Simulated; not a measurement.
# BaZrO3: what the settings do to the optical spectrum, part 2 of 2

How far do the settings move the optical read-outs of BaZrO3?

DFT, PBEsol, plane-wave PAW, default files, scalar-relativistic, independent-particle optical response without local fields.

So far, electronic dielectric constant ε∞, mean over x, y and z (by symmetry where fewer were run): step 2 (spectrum) 5.09.

**6. Scissors of 1.6 eV**

Contents of input.yaml:

```yaml
crystal:
  lattice:
    - [4.19134, 0.0, 0.0]
    - [0.0, 4.19134, 0.0]
    - [0.0, 0.0, 4.19134]
  atoms:
    - { symbol: Ba, position: [0.0, 0.0, 0.0] }
    - { symbol: Zr, position: [0.5, 0.5, 0.5] }
    - { symbol: O, position: [0.5, 0.5, 0.0] }
    - { symbol: O, position: [0.5, 0.0, 0.5] }
    - { symbol: O, position: [0.0, 0.5, 0.5] }
kpoints:
  mp_grid: { grid: [6, 6, 6] }
scf:
  occupations: { method: fixed }
hamiltonian:
  xc: pbesol
  pseudopotentials: { kind: paw }
output:
  optics:
    e_range: [0, 14]
    de: 0.05
    sigma: 0.1
    scissors: 1.6
    nscf_kmesh: { grid: [6, 6, 6] }
    bands: { spectra_wanted_up_to: 14 }
```

Command:

```sh
> dft run input.yaml --threads 4 --pin off --max-ram 8192MiB --backend cpu --events-out ev --progress --plain --runs-dir out
```

Numbers of over 12 decimals in the logs are rounded to 6 here.

What it wrote:

```text
[...]
Crystal: 5 atoms, lattice volume = 73.631 Å³
Basis set: ecut = 420 eV, 1419 PW (Γ)
Bands: 25, of which v1, the nominal top of the filled ones, is band 20 counted from 1 (19 counted from 0)
[...]
k-points: 20 of 216
[...]
SCF 1 converged in 9 iterations: F = -11682.990652 eV  dr2 = 1.59e-13
[...]
SCF converged after 9 iterations
Free energy (F): -11682.990652 eV
[...]
Fermi energy:    9.673122 eV
[...]
(head of the table of spectra)
# eps_inf(xx yy zz) = 4.418832 4.418832 4.418832
# eps_inf_bands = all
# eps_inf_summed_bands(xx yy zz) = 4.217647 4.217647 4.217647
# eps_inf_completed(xx yy zz) = 4.418832 4.418832 4.418832
# k_sum = mesh_cells
# eps2_relative_error = 0.0025
# eps_inf_relative_error = 0.0041
# f_sum_n_eff(xx yy zz) = 24.347143 24.347143 24.347143 of n_electrons = 40.000000
# f_sum_n_eff_momentum_only(xx yy zz) = 23.151877 23.151877 23.151877
# n_bands = 44
# n_bands_set_by = photon_energy
# valid_up_to_ev = 17.114028
# evaluated_top_ev = 69.500000
# all_electron_strengths = true
# band_completion = completed
# lanczos_steps = 13
# wanted_up_to_ev = 14.000000
# change_inside_cells = 0.0024 (estimated)
```

Run time: 26 s. Hardware: 4 threads of AMD EPYC (Zen 3), shared host; peak memory 0.79 GiB; 90 s of CPU time.

This step gave:

- electronic dielectric constant ε∞, mean over x, y and z (by symmetry where fewer were run): 4.419
- absorption onset, first axis (α over 10⁴ cm⁻¹, or the direct gap if that lies higher): 4.971 eV
- main peak of Im epsilon, first axis: 7.841 eV
- least direct gap on the mesh: 4.951 eV
- spectra valid up to: 17.11 eV

The runs together. Table of Im ε by photon energy; read off at these points:

```
photon energy (eV)  base run  scissors of 1.6 eV
             3.000         0                   0
             3.250   0.00809                   0
             3.500     0.285                   0
             3.750     0.633                   0
             4.000      1.17                   0
             4.250      1.76                   0
             4.500      2.56                   0
             4.750      3.21              1.9e-4
             5.000      3.79               0.140
             5.250      4.39               0.485
             5.500      5.22               0.959
             5.750      5.62                1.36
             6.000      6.86                2.30
             6.250      9.68                2.94
             6.500      6.27                3.57
             6.750      3.45                4.13
             7.000      2.76                4.93
             7.250      2.88                5.41
             7.500      3.83                6.04
             7.750      6.10                9.06
             7.850      7.00                9.68
             7.950      7.69                8.74
             8.000      7.68                7.92
             8.250      5.47                4.24
             8.500      4.49                2.92
             8.750      4.44                2.79
             9.000      4.69                3.33
             9.250      6.45                5.03
             9.400      7.15                6.55
             9.500      6.94                7.43
             9.550      6.89                7.69
             9.750      6.36                6.67
            10.000      5.52                4.38
            10.250      4.98                4.60
            10.500      4.09                4.42
            10.750      3.13                5.71
            11.000      2.60                7.15
            11.250      2.45                6.68
            11.500      2.14                5.80
            11.750      1.75                5.36
            12.000      1.26                4.47
            12.250      1.14                3.39
            12.500      1.24                2.79
            12.750      1.08                2.53
            13.000      1.04                2.31
            13.250     0.735                1.85
            13.500     0.921                1.43
            13.750      1.01                1.13
            14.000      1.06                1.20
```

ε∞ goes from 5.09 to 4.42, the least direct gap goes from 3.35 to 4.95 eV, the onset goes from 3.41 to 4.97 eV and the main peak goes from 6.24 to 7.84 eV, at about the same cost.

**7. Scissors of 2 eV**

input.yaml, as its differences from that of step 6:

```diff
@@ -23,3 +23,3 @@
     sigma: 0.1
-    scissors: 1.6
+    scissors: 2.0
     nscf_kmesh: { grid: [6, 6, 6] }
```

What it wrote:

```text
[...]
Crystal: 5 atoms, lattice volume = 73.631 Å³
Basis set: ecut = 420 eV, 1419 PW (Γ)
Bands: 25, of which v1, the nominal top of the filled ones, is band 20 counted from 1 (19 counted from 0)
[...]
k-points: 20 of 216
[...]
SCF 1 converged in 9 iterations: F = -11682.990652 eV  dr2 = 1.59e-13
[...]
SCF converged after 9 iterations
Free energy (F): -11682.990652 eV
[...]
Fermi energy:    9.673122 eV
[...]
(head of the table of spectra)
# eps_inf(xx yy zz) = 4.290255 4.290255 4.290255
# eps_inf_bands = all
# eps_inf_summed_bands(xx yy zz) = 4.064274 4.064274 4.064274
# eps_inf_completed(xx yy zz) = 4.290255 4.290255 4.290255
# k_sum = mesh_cells
# eps2_relative_error = 0.0031
# eps_inf_relative_error = 0.0044
# f_sum_n_eff(xx yy zz) = 23.722071 23.722071 23.722071 of n_electrons = 40.000000
# f_sum_n_eff_momentum_only(xx yy zz) = 22.612686 22.612686 22.612686
# n_bands = 43
# n_bands_set_by = photon_energy
# valid_up_to_ev = 17.256912
# evaluated_top_ev = 69.450000
# all_electron_strengths = true
# band_completion = completed
# lanczos_steps = 14
# wanted_up_to_ev = 14.000000
# change_inside_cells = 0.0031 (estimated)
```

The job ended after 25 s (4 threads; peak memory 0.78 GiB; 86 s of CPU time).

Read-outs, printed or worked out from the files:

```
electronic dielectric constant ε∞, mean over x, y and z (by symmetry where fewer were run) : 4.290
absorption onset, first axis (α over 10⁴ cm⁻¹, or the direct gap if that lies higher)      : 5.365 eV
main peak of Im epsilon, first axis                                                        : 8.240 eV
least direct gap on the mesh                                                               : 5.351 eV
bands summed                                                                               : 43
spectra valid up to                                                                        : 17.26 eV
program's estimate of the k-sum error in Im epsilon                                        : 0.31 %
electrons in the f-sum                                                                     : 23.72
```

The Im ε has structure finer than the step of the table below, so its rows give means over 0.5 eV, whole bins alone (the curve runs from 0 to 14 eV). Peaks (eV: height): base run 6.25: 9.68, 7.95: 7.69, 9.40: 7.15; scissors of 2 eV 8.25: 9.68, 9.95: 7.68, 11.40: 7.15.

The runs together. Im ε against photon energy; means over each step:

```
photon energy (eV)  base run  scissors of 2 eV
               3.0    5.8e-4                 0
               3.5     0.287                 0
               4.0      1.13                 0
               4.5      2.54                 0
               5.0      3.79            5.8e-4
               5.5      5.10             0.287
               6.0      7.30              1.13
               6.5      6.43              2.54
               7.0      2.91              3.79
               7.5      4.06              5.11
               8.0      6.95              7.30
               8.5      4.61              6.44
               9.0      5.00              2.91
               9.5      6.84              4.07
              10.0      5.64              6.94
              10.5      4.04              4.61
              11.0      2.69              5.00
              11.5      2.11              6.84
              12.0      1.33              5.64
              12.5      1.20              4.04
              13.0     0.986              2.69
              13.5     0.896              2.11
```

ε∞ goes from 5.09 to 4.29, the least direct gap goes from 3.35 to 5.35 eV, the onset goes from 3.41 to 5.36 eV and the main peak goes from 6.24 to 8.24 eV, at about the same cost.

**8. Cost and result**

Times are for 4 threads of AMD EPYC (Zen 3), shared host. The series side by side:

```
no.                 run  least direct gap on the mesh (eV)  absorption onset, first axis (α over 10⁴ cm⁻¹, or the direct gap if that lies higher) (eV)  electronic dielectric constant ε∞, mean over x, y and z (by symmetry where fewer were run)  main peak of Im epsilon, first axis (eV)  time  memory (GiB)
  1            spectrum                              3.351                                                                                       3.408                                                                                       5.090                                     6.241  24 s          0.82
  2  scissors of 0.4 eV                              3.751                                                                                       3.796                                                                                       4.894                                     6.641  24 s          0.80
  3  scissors of 0.8 eV                              4.151                                                                                       4.186                                                                                       4.719                                     7.041  24 s          0.79
  4  scissors of 1.2 eV                              4.551                                                                                       4.578                                                                                       4.561                                     7.441  26 s          0.79
  5  scissors of 1.6 eV                              4.951                                                                                       4.971                                                                                       4.419                                     7.841  26 s          0.79
  6    scissors of 2 eV                              5.351                                                                                       5.365                                                                                       4.290                                     8.240  25 s          0.78
```

**9. Results**

```yaml
electronic_dielectric_constant_eps_infinity_mean_over_x_y_and_z_by_symmetry_where_fewer_were_run_independent_particles: 5.09
absorption_onset_first_axis_alpha_over_1e4_cm_minus1_or_the_direct_gap_if_that_lies_higher: 3.41 eV
main_peak_of_im_epsilon_first_axis: 6.24 eV
photocurrent_from_vertical_transitions_in_a_film_500_nm_thick_on_a_perfect_mirror_two_passes_am1p5g_no_front_reflection_all_carriers_collected: 0.585 mA/cm²
```

In words: ε∞ moves most in “scissors of 2 eV” (-16 %), “scissors of 1.6 eV” (-13 %) and “scissors of 1.2 eV” (-10 %). The absorption coefficient passes 10⁴ cm⁻¹ at 3.41 eV, in the ultraviolet, so the visible is passed. Across the runs of step 8 the least direct gap on the mesh runs from 3.35 eV (spectrum) to 5.35 eV (scissors of 2 eV). Excitons and phonon-assisted transitions are missing, and so are local fields; PBEsol gaps are as a rule too small, which pulls the onset down and ε∞ up. In the base run ε includes the program's bounded estimate of what the bands above those summed add. Spin-orbit coupling is left out although heavy atoms are present.

[Logs are printed without paths, hosts, clocks, repeated set-up lines and the standing remarks that a program may print on its own settings, such as how far it seeks lower states.]

[Hosts, paths, dates, database ids (printed as entryN), source tags and the programs' standing remarks are cut or masked in the printed files.]
